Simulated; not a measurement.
# MgF2 (P4_2/mnm): Sr_Mg, q = 0

How does the lattice of MgF2 (P4_2/mnm) respond to Sr_Mg at charge 0, and which states lie at the filling edge? The model is a cell of 72 host atoms with 1 Mg taken out and 1 Sr put in.

Calculated with an electronic-structure code; plane-wave PAW DFT, PBEsol; relaxation and single points of a defect supercell.

## 1. The structure

The cell holds 72 atoms: 23 Mg, 48 F and 1 Sr. Cell: a = 9.279 Å, b = 9.279 Å, c = 9.191 Å, α = 90.0°, β = 90.0°, γ = 90.0°. It derives from MgF2 (space group P4_2/mnm). Nearest the centre at fractional (0.500, 0.500, 0.667): Sr68 at 0.00 Å, F15 at 1.99 Å, F71 at 1.99 Å, F28 at 2.00 Å, F54 at 2.00 Å, F34 at 2.00 Å, F48 at 2.00 Å, Mg62 at 3.06 Å.

Screening for the image-charge correction: ε∞ = (2.03, 2.03, 2.06), ε0 = (5.73, 5.73, 4.84), from a response run on this crystal (DFPT, PBEsol) at that run's own cell.

The cell's shortest repeat is 9.2 Å.

## 2. Relaxing the atoms, PBEsol

Each atom starts 0.05 Å or so off its site in a random direction: a symmetric start keeps its symmetry, and would miss off-centre moves and Jahn–Teller distortions. Forces are taken at one point at (¼, ¼, ¼).

The input, q0.relax/input.yaml:

```yaml
crystal:
  lattice:
    - [9.27873723, 0.0, 0.0]
    - [0.0, 9.27873723, 0.0]
    - [0.0, 0.0, 9.19092355]
  atoms:
    - { symbol: Mg, position: [0.25, 0.25, 0.16666667] }
    - { symbol: Mg, position: [0.0, 0.0, 0.0] }
    - { symbol: F, position: [0.34826869, 0.34826869, 0.0] }
    - { symbol: F, position: [0.40173131, 0.09826869, 0.16666667] }
    - { symbol: F, position: [0.15173131, 0.15173131, 0.0] }
    - { symbol: F, position: [0.09826869, 0.40173131, 0.16666667] }
    - { symbol: Mg, position: [0.25, 0.25, 0.5] }
    - { symbol: Mg, position: [0.0, 0.0, 0.33333333] }
    - { symbol: F, position: [0.34826869, 0.34826869, 0.33333333] }
    - { symbol: F, position: [0.40173131, 0.09826869, 0.5] }
    - { symbol: F, position: [0.15173131, 0.15173131, 0.33333333] }
    - { symbol: F, position: [0.09826869, 0.40173131, 0.5] }
    - { symbol: Mg, position: [0.25, 0.25, 0.83333333] }
    - { symbol: Mg, position: [0.0, 0.0, 0.66666667] }
    - { symbol: F, position: [0.34826869, 0.34826869, 0.66666667] }
    - { symbol: F, position: [0.40173131, 0.09826869, 0.83333333] }
    - { symbol: F, position: [0.15173131, 0.15173131, 0.66666667] }
    - { symbol: F, position: [0.09826869, 0.40173131, 0.83333333] }
    - { symbol: Mg, position: [0.25, 0.75, 0.16666667] }
    - { symbol: Mg, position: [0.0, 0.5, 0.0] }
    - { symbol: F, position: [0.34826869, 0.84826869, 0.0] }
    - { symbol: F, position: [0.40173131, 0.59826869, 0.16666667] }
    - { symbol: F, position: [0.15173131, 0.65173131, 0.0] }
    - { symbol: F, position: [0.09826869, 0.90173131, 0.16666667] }
    - { symbol: Mg, position: [0.25, 0.75, 0.5] }
    - { symbol: Mg, position: [0.0, 0.5, 0.33333333] }
    - { symbol: F, position: [0.34826869, 0.84826869, 0.33333333] }
    - { symbol: F, position: [0.40173131, 0.59826869, 0.5] }
    - { symbol: F, position: [0.15173131, 0.65173131, 0.33333333] }
    - { symbol: F, position: [0.09826869, 0.90173131, 0.5] }
    - { symbol: Mg, position: [0.25, 0.75, 0.83333333] }
    - { symbol: Mg, position: [0.0, 0.5, 0.66666667] }
    - { symbol: F, position: [0.34826869, 0.84826869, 0.66666667] }
    - { symbol: F, position: [0.40173131, 0.59826869, 0.83333333] }
    - { symbol: F, position: [0.15173131, 0.65173131, 0.66666667] }
    - { symbol: F, position: [0.09826869, 0.90173131, 0.83333333] }
    - { symbol: Mg, position: [0.75, 0.25, 0.16666667] }
    - { symbol: Mg, position: [0.5, 0.0, 0.0] }
    - { symbol: F, position: [0.84826869, 0.34826869, 0.0] }
    - { symbol: F, position: [0.90173131, 0.09826869, 0.16666667] }
    - { symbol: F, position: [0.65173131, 0.15173131, 0.0] }
    - { symbol: F, position: [0.59826869, 0.40173131, 0.16666667] }
    - { symbol: Mg, position: [0.75, 0.25, 0.5] }
    - { symbol: Mg, position: [0.5, 0.0, 0.33333333] }
    - { symbol: F, position: [0.84826869, 0.34826869, 0.33333333] }
    - { symbol: F, position: [0.90173131, 0.09826869, 0.5] }
    - { symbol: F, position: [0.65173131, 0.15173131, 0.33333333] }
    - { symbol: F, position: [0.59826869, 0.40173131, 0.5] }
    - { symbol: Mg, position: [0.75, 0.25, 0.83333333] }
    - { symbol: Mg, position: [0.5, 0.0, 0.66666667] }
    - { symbol: F, position: [0.84826869, 0.34826869, 0.66666667] }
    - { symbol: F, position: [0.90173131, 0.09826869, 0.83333333] }
    - { symbol: F, position: [0.65173131, 0.15173131, 0.66666667] }
    - { symbol: F, position: [0.59826869, 0.40173131, 0.83333333] }
    - { symbol: Mg, position: [0.75, 0.75, 0.16666667] }
    - { symbol: Mg, position: [0.5, 0.5, 0.0] }
    - { symbol: F, position: [0.84826869, 0.84826869, 0.0] }
    - { symbol: F, position: [0.90173131, 0.59826869, 0.16666667] }
    - { symbol: F, position: [0.65173131, 0.65173131, 0.0] }
    - { symbol: F, position: [0.59826869, 0.90173131, 0.16666667] }
    - { symbol: Mg, position: [0.75, 0.75, 0.5] }
    - { symbol: Mg, position: [0.5, 0.5, 0.33333333] }
    - { symbol: F, position: [0.84826869, 0.84826869, 0.33333333] }
    - { symbol: F, position: [0.90173131, 0.59826869, 0.5] }
    - { symbol: F, position: [0.65173131, 0.65173131, 0.33333333] }
    - { symbol: F, position: [0.59826869, 0.90173131, 0.5] }
    - { symbol: Mg, position: [0.75, 0.75, 0.83333333] }
    - { symbol: Sr, position: [0.5, 0.5, 0.66666667] }
    - { symbol: F, position: [0.84826869, 0.84826869, 0.66666667] }
    - { symbol: F, position: [0.90173131, 0.59826869, 0.83333333] }
    - { symbol: F, position: [0.65173131, 0.65173131, 0.66666667] }
    - { symbol: F, position: [0.59826869, 0.90173131, 0.83333333] }
  host:
    repeats: [2, 2, 3]
    atoms:
      - { symbol: Mg, position: [0.5, 0.5, 0.5] }
      - { symbol: Mg, position: [0.0, 0.0, 0.0] }
      - { symbol: F, position: [0.69653738, 0.69653738, 0.0] }
      - { symbol: F, position: [0.80346262, 0.19653738, 0.5] }
      - { symbol: F, position: [0.30346262, 0.30346262, 0.0] }
      - { symbol: F, position: [0.19653738, 0.80346262, 0.5] }
basis:
  ecutwfc: 420
  xc_grid: 2
hamiltonian:
  xc: pbesol
  pseudopotentials: { kind: paw, paw: { folder: soft_1 }, xc_functional: pbe }
kpoints:
  mp_grid: { grid: [1, 1, 1], shift: [0.25, 0.25, 0.25] }
scf:
  occupations: { method: fixed }
  max_iter: 60
output:
  forces: true
  charged_corrections:
    epsilon: [2.03, 2.03, 2.06]
    static_epsilon: [5.73, 5.73, 4.84]
    defect_position: [0.5, 0.5, 0.666667]
relax:
  f_tol: 0.02
  max_steps: 80
  random_displacement: { amplitude: 0.05, seed: 2999 }
checkpoint:
  write: "../q0.relax.run"
  compress: false
  write_wavefunctions: true
  write_every: 100000
```

Command:

```sh
dft run input.yaml --threads 4 --pin off --max-ram 7536MiB --backend cpu --events-out ev --progress --plain --runs-dir out
```

Numbers of over 12 decimals in the logs are rounded to 6 here.

The program printed:

```text
[... repeated set-up lines and file paths are left out, and long positions are rounded to six places ...]
Engine: dft, aarch64-unknown-linux-gnu
Pseudopotentials: kind: paw
Pseudopotential: Mg, paw, valence charge 10, recommended cutoff 420 eV (normal), soft_1/Mg.paw
Pseudopotential: F, paw, valence charge 7, recommended cutoff 420 eV (normal), soft_1/F.paw
Pseudopotential: Sr, paw, valence charge 10, recommended cutoff 420 eV (normal), soft_1/Sr.paw
Functional definition: PBEsol
  exchange = pbesol_x
  correlation = pbesol_c
Crystal: 72 atoms, lattice volume = 791.292 Å³
Basis set: ecut = 420 eV, 15483 PW (Γ), exchange–correlation on 128×128×128 points (8 copies of the dense FFT grid, shifted against one another)
Bands: 360, of which v1, the nominal top of the filled ones, is band 288 counted from 1 (287 counted from 0)
Symmetry: 1 space group operations
k-points: 1
Non-local potential: Mg, projectors of the file, l = 0: 3, l = 1: 2, l = 2: 1
Non-local potential: F, projectors of the file, l = 0: 2, l = 1: 2, l = 2: 1
Non-local potential: Sr, projectors of the file, l = 0: 3, l = 1: 2, l = 2: 2
PAW form: soft (Blöchl's): semilocal exchange-correlation on the pseudo side does not see the compensation charge
PAW frozen core: Mg, regenerated for the run's functional, and the local potential with it (the file was generated under x = pbe(κ = 0.804, μ = 0.219515), c = pbe(β = 0.066725))
PAW frozen core: F, regenerated for the run's functional, and the local potential with it (the file was generated under x = pbe(κ = 0.804, μ = 0.219515), c = pbe(β = 0.066725))
PAW frozen core: Sr, regenerated for the run's functional, and the local potential with it (the file was generated under x = pbe(κ = 0.804, μ = 0.219515), c = pbe(β = 0.066725))
PAW one-centre angular grid: Mg, 110 points (default); XC on 64 Gauss nodes
PAW one-centre angular grid: F, 110 points (default); XC on 64 Gauss nodes
PAW one-centre angular grid: Sr, 110 points (default); XC on 64 Gauss nodes
Initial density: superposition of atomic densities (chi_scale 0.1, normalization cell, long waves kept (reshape's long-wave potential 0.20 eV rms))
Initial wavefunctions: pseudopotential atomic-orbital guess
Functional: x = pbesol(κ = 0.804, μ = 0.123457), c = pbesol(β = 0.046)
SCF iter   1: F=—  HF=-86034.614086 eV  |F-HF|=—  |Δ(HF+E_count)|=         —  Δρ=1.17e-1  dr2=8.08e1  ethr=3.10e-3  ⟨swp⟩=7.0  Hψ=1471  notcnv=0  defer=70
preconditioner: auto → Resta (q_TF=auto, 2.588 Å⁻¹)  ε∞=3.0  [insulator: Δε(μ)=5.785 eV  Ē_g=18.380 eV  n_scr=250 (ndim 8)  ℏωp=26.1 eV  f_vac=0.003  ε∞_Penn≈3.0]
SCF iter   2: F=—  HF=-86010.139143 eV  |F-HF|=—  |Δ(HF+E_count)|=    2.45e1  Δρ=4.83e-2  dr2=1.76e1  ethr=3.10e-3  ⟨swp⟩=3.0  Hψ=657  notcnv=0  defer=68
SCF iter   3: F=—  HF=-86006.281011 eV  |F-HF|=—  |Δ(HF+E_count)|=    3.86e0  Δρ=1.92e-2  dr2=3.20e0  ethr=3.05e-3  ⟨swp⟩=2.0  Hψ=535  notcnv=0  defer=68
SCF iter   4: F=—  HF=-86005.509745 eV  |F-HF|=—  |Δ(HF+E_count)|=   7.71e-1  Δρ=4.67e-3  dr2=1.95e-1  ethr=5.55e-4  ⟨swp⟩=3.0  Hψ=496  notcnv=0  defer=68
SCF iter   5: F=—  HF=-86005.517604 eV  |F-HF|=—  |Δ(HF+E_count)|=   7.86e-3  Δρ=1.41e-3  dr2=1.24e-2  ethr=3.39e-5  ⟨swp⟩=2.0  Hψ=582  notcnv=0  defer=70
SCF iter   6: F=—  HF=-86005.526949 eV  |F-HF|=—  |Δ(HF+E_count)|=   9.34e-3  Δρ=1.10e-3  dr2=5.22e-3  ethr=2.16e-6  ⟨swp⟩=3.0  Hψ=491  notcnv=0  defer=70
SCF iter   7: F=—  HF=-86005.527730 eV  |F-HF|=—  |Δ(HF+E_count)|=   7.81e-4  Δρ=1.80e-4  dr2=1.90e-4  ethr=9.07e-7  ⟨swp⟩=2.0  Hψ=489  notcnv=0  defer=70
SCF iter   8: F=—  HF=-86005.527969 eV  |F-HF|=—  |Δ(HF+E_count)|=   2.39e-4  Δρ=3.93e-5  dr2=8.83e-6  ethr=3.30e-8  ⟨swp⟩=2.0  Hψ=488  notcnv=0  defer=70
SCF iter   9: F=-86005.527977 eV  HF=-86005.527979 eV  |F-HF|=2.63e-6  |Δ(HF+E_count)|=   1.01e-5  Δρ=3.08e-5  dr2=4.24e-6  ethr=1.53e-9  ⟨swp⟩=4.0  Hψ=1136  notcnv=0
SCF 1 converged in 9 iterations: F = -86005.527977 eV  dr2 = 4.24e-6
  greatest PAW one-centre occupation: 1.000 electrons in one spin orbital (limit 2), on the Mg atom at site 1 (counted from 0), in its partial waves of l = 0
relax step   1: F+E_penalty+E_count = -86005.52797666 eV  Δ(F+E_penalty+E_count) = +0.000e0 eV  max|allowed force component| = 5.269e0 eV/Å  Δτ_max = 0.0000 Å  (9 SCF iters, dr2 threshold 1.00e-5 eV, accepted)
[... the SCF cycles and remarks between the steps are left out from here to the last step ...]
relax step   2: F+E_penalty+E_count = -86009.73098699 eV  Δ(F+E_penalty+E_count) = -4.203e0 eV  max|allowed force component| = 1.373e0 eV/Å  Δτ_max = 0.1984 Å  (6 SCF iters, dr2 threshold 1.00e-4 eV, accepted)
relax step   3: F+E_penalty+E_count = -86010.68521002 eV  Δ(F+E_penalty+E_count) = -9.542e-1 eV  max|allowed force component| = 2.229e-1 eV/Å  Δτ_max = 0.1320 Å  (6 SCF iters, dr2 threshold 1.00e-4 eV, accepted)
relax step   4: F+E_penalty+E_count = -86010.72243255 eV  Δ(F+E_penalty+E_count) = -3.722e-2 eV  max|allowed force component| = 1.333e-1 eV/Å  Δτ_max = 0.0351 Å  (6 SCF iters, dr2 threshold 3.10e-6 eV, accepted)
relax step   5: F+E_penalty+E_count = -86010.72424340 eV  Δ(F+E_penalty+E_count) = -1.811e-3 eV  max|allowed force component| = 2.877e-3 eV/Å  Δτ_max = 0.0082 Å  (5 SCF iters, dr2 threshold 1.11e-6 eV, accepted)
iter 1 solved again at ethr=2.52e-11 eV; its pass at ethr=3.10e-3 eV (dr2=1.45e-7 eV) is discarded
SCF iter   1: F=—  HF=-86010.724514 eV  |F-HF|=—  |Δ(HF+E_count)|=         —  Δρ=5.79e-6  dr2=1.47e-7  ethr=2.52e-11  ⟨swp⟩=1.0  Hψ=874  notcnv=0  defer=68
SCF iter   2: F=—  HF=-86010.724243 eV  |F-HF|=—  |Δ(HF+E_count)|=   2.71e-4  Δρ=2.90e-6  dr2=4.96e-8  ethr=1.74e-11  ⟨swp⟩=3.0  Hψ=1238  notcnv=0
SCF iter   3: F=-86010.724243 eV  HF=-86010.724243 eV  |F-HF|=2.04e-10  |Δ(HF+E_count)|=   2.62e-8  Δρ=1.35e-6  dr2=1.09e-8  ethr=8.62e-12  ⟨swp⟩=2.0  Hψ=991  notcnv=0
SCF 6 converged in 3 iterations: F = -86010.724243 eV  dr2 = 1.09e-8
relax step   6: F+E_penalty+E_count = -86010.72424343 eV  Δ(F+E_penalty+E_count) = -3.107e-8 eV  max|allowed force component| = 2.881e-3 eV/Å  Δτ_max = 0.0000 Å  (3 SCF iters, accepted)
NSCF: frozen V_eff on 1 k-points
the band table was solved once a step of the walk had ended and its energy, with any forces and stress, was formed, with the checks that follow a solve (1536 applications of the Hamiltonian). They found nothing against the state; [...]
SCF converged after 3 iterations
Free energy (F): -86010.724243 eV
Harris-Foulkes:  -86010.724243 eV  (|F-HF|=2.04e-10)
Internal energy: -86010.724243 eV  (E = F + TS)
E sigma→0 (E₀):  -86010.724243 eV
Fermi energy:    2.382797 eV
--- Per-component energies (eV) ---
  E_band       = -9511.182095
  E_kinetic    = 11427.829349
  E_local      = -65546.889546  (includes V_loc(G=0)·N_el)
  E_nonlocal   = 8930.623777
  E_hartree    = 22940.086733
  E_xc         = -4461.097286
  E_vxc        = -5693.274923  (∫ρ·V_xc dr)
  E_paw        = -18824.434244  (= ΣΔE_a)
  E_vpaw       = -4509.672771  (= ΣTr[D̂ρ^β])
  E_aug_tail   = 0.028805  (compensation charges beyond the density's cutoff)
  E_ewald      = -40480.397261
  E_core_change = 3.525429  (= ΣΔE_core)
  E_smearing   = -0.000000  (= −TS)
  E_closure    = -0.000000  (closes the sum)
  Σ components = -86010.724243   (vs F -86010.724243, Δ=0.00e0)
--- Forces (eV/Å), atoms counted from 1 ---
  atom   1  Mg    -0.00034017     0.00094265     0.00008955
  atom   2  Mg     0.00050531    -0.00039730    -0.00105602
  [... 12 atoms left out ...]
  atom  15  F     -0.00116552     0.00160594     0.00063475
  [... 12 atoms left out ...]
  atom  28  F      0.00202674    -0.00140761     0.00225006
  [... 5 atoms left out ...]
  atom  34  F      0.00260096    -0.00109510    -0.00197908
  atom  35  F      0.00042894    -0.00049430     0.00020520
  [... 12 atoms left out ...]
  atom  48  F     -0.00288044     0.00168365     0.00179920
  [... 5 atoms left out ...]
  atom  54  F     -0.00259991     0.00180729    -0.00192776
  [... 1 atom left out ...]
  atom  56  Mg     0.00009498    -0.00109416     0.00264456
  [... 5 atoms left out ...]
  atom  62  Mg     0.00063835     0.00020795    -0.00272423
  [... 5 atoms left out ...]
  atom  68  Sr     0.00035409     0.00032757     0.00020288
  [... 2 atoms left out ...]
  atom  71  F      0.00003166    -0.00084583    -0.00013894
  [... 1 atom left out ...]
  max |Σ_I F_I| component: 3.07e-5 eV/Å
--- Band table (eV) ---
  k-point 0: bands = ["-68.0711", "-68.0701", "-67.9613", "-67.9600", [... 352 left out ...] "18.0512", "18.0568", "18.0790", "18.1367"]
--- Relaxed structure (6 steps of the walk, 6 accepted, 0 SCFs on fresh bases) ---
  F+E_penalty+E_count = -86010.72424343 eV   max|allowed force component| = 2.881e-3 eV/Å
  atoms:
    - { symbol: Mg, position: [0.250807, 0.250902, 0.166766] }
    - { symbol: Mg, position: [-0.000402, -0.000139, 0.002130] }
    [... 12 atoms left out ...]
    - { symbol: F, position: [0.328861, 0.328183, 0.666746] }
    [... 12 atoms left out ...]
    - { symbol: F, position: [0.391451, 0.607786, 0.468822] }
    [... 5 atoms left out ...]
    - { symbol: F, position: [0.391405, 0.607739, 0.864681] }
    - { symbol: F, position: [0.157248, 0.648312, 0.666736] }
    [... 12 atoms left out ...]
    - { symbol: F, position: [0.607632, 0.392150, 0.469393] }
    [... 5 atoms left out ...]
    - { symbol: F, position: [0.607605, 0.392136, 0.864124] }
    [... 1 atom left out ...]
    - { symbol: Mg, position: [0.499688, 0.499796, 0.008883] }
    [... 5 atoms left out ...]
    - { symbol: Mg, position: [0.499677, 0.499768, 0.324633] }
    [... 5 atoms left out ...]
    - { symbol: Sr, position: [0.499115, 0.500321, 0.666752] }
    [... 2 atoms left out ...]
    - { symbol: F, position: [0.670864, 0.670984, 0.666775] }
    [... 1 atom left out ...]
```

Run time: 89 s. Hardware: 4 threads of Arm Neoverse V1, shared host; peak memory 1.8 GiB; 5.5 min of CPU time.

Relaxation path:

```
step  energy less that of the first step (eV)  largest force component (eV/Å)
   1                                   0.0000                          5.2686
   2                                  -4.2030                          1.3726
   3                                  -5.1572                          0.2229
   4                                  -5.1945                          0.1333
   5                                  -5.1963                          0.0029
   6                                  -5.1963                          0.0029
```

The atoms that moved most (Å, from the sites as typed, ahead of the random displacement, the mean shift of all atoms taken out):

```
atom      dx      dy      dz  length
 F28  -0.092   0.090  -0.287   0.315
 F34  -0.092   0.089   0.287   0.315
 F48   0.090  -0.087  -0.282   0.309
 F54   0.090  -0.087   0.282   0.309
 F15  -0.177  -0.185   0.000   0.256
 F71   0.181   0.180   0.000   0.255
 Mg7  -0.073  -0.075  -0.029   0.109
Mg67   0.074   0.073   0.029   0.108
```

The largest force component ends at 0.0029 eV/Å, within the tolerance of 0.02 eV/Å. The energy fell by 5.20 eV, counted from the randomly displaced start.

Neighbours of Sr68 at the end:

```
atom  distance (Å)
 F15         2.246
 F71         2.247
 F34         2.303
 F28         2.303
 F48         2.305
 F54         2.305
Mg62         3.144
Mg56         3.145
```

(Part 1 of 2 ends here.)

[Logs are printed without paths, hosts, clocks, repeated set-up lines and the standing remarks that a program may print on its own settings, such as how far it seeks lower states.]

[Hosts, paths, dates, database ids (printed as entryN), source tags and the programs' standing remarks are cut or masked in the printed files.]

[A defect's name tells the site on which it was built; relaxed atoms can leave that site.]

[For some hosts the program warned that the k-mesh of the response run may be too coarse for force constants and the static dielectric constant; such warnings are not shown here.]
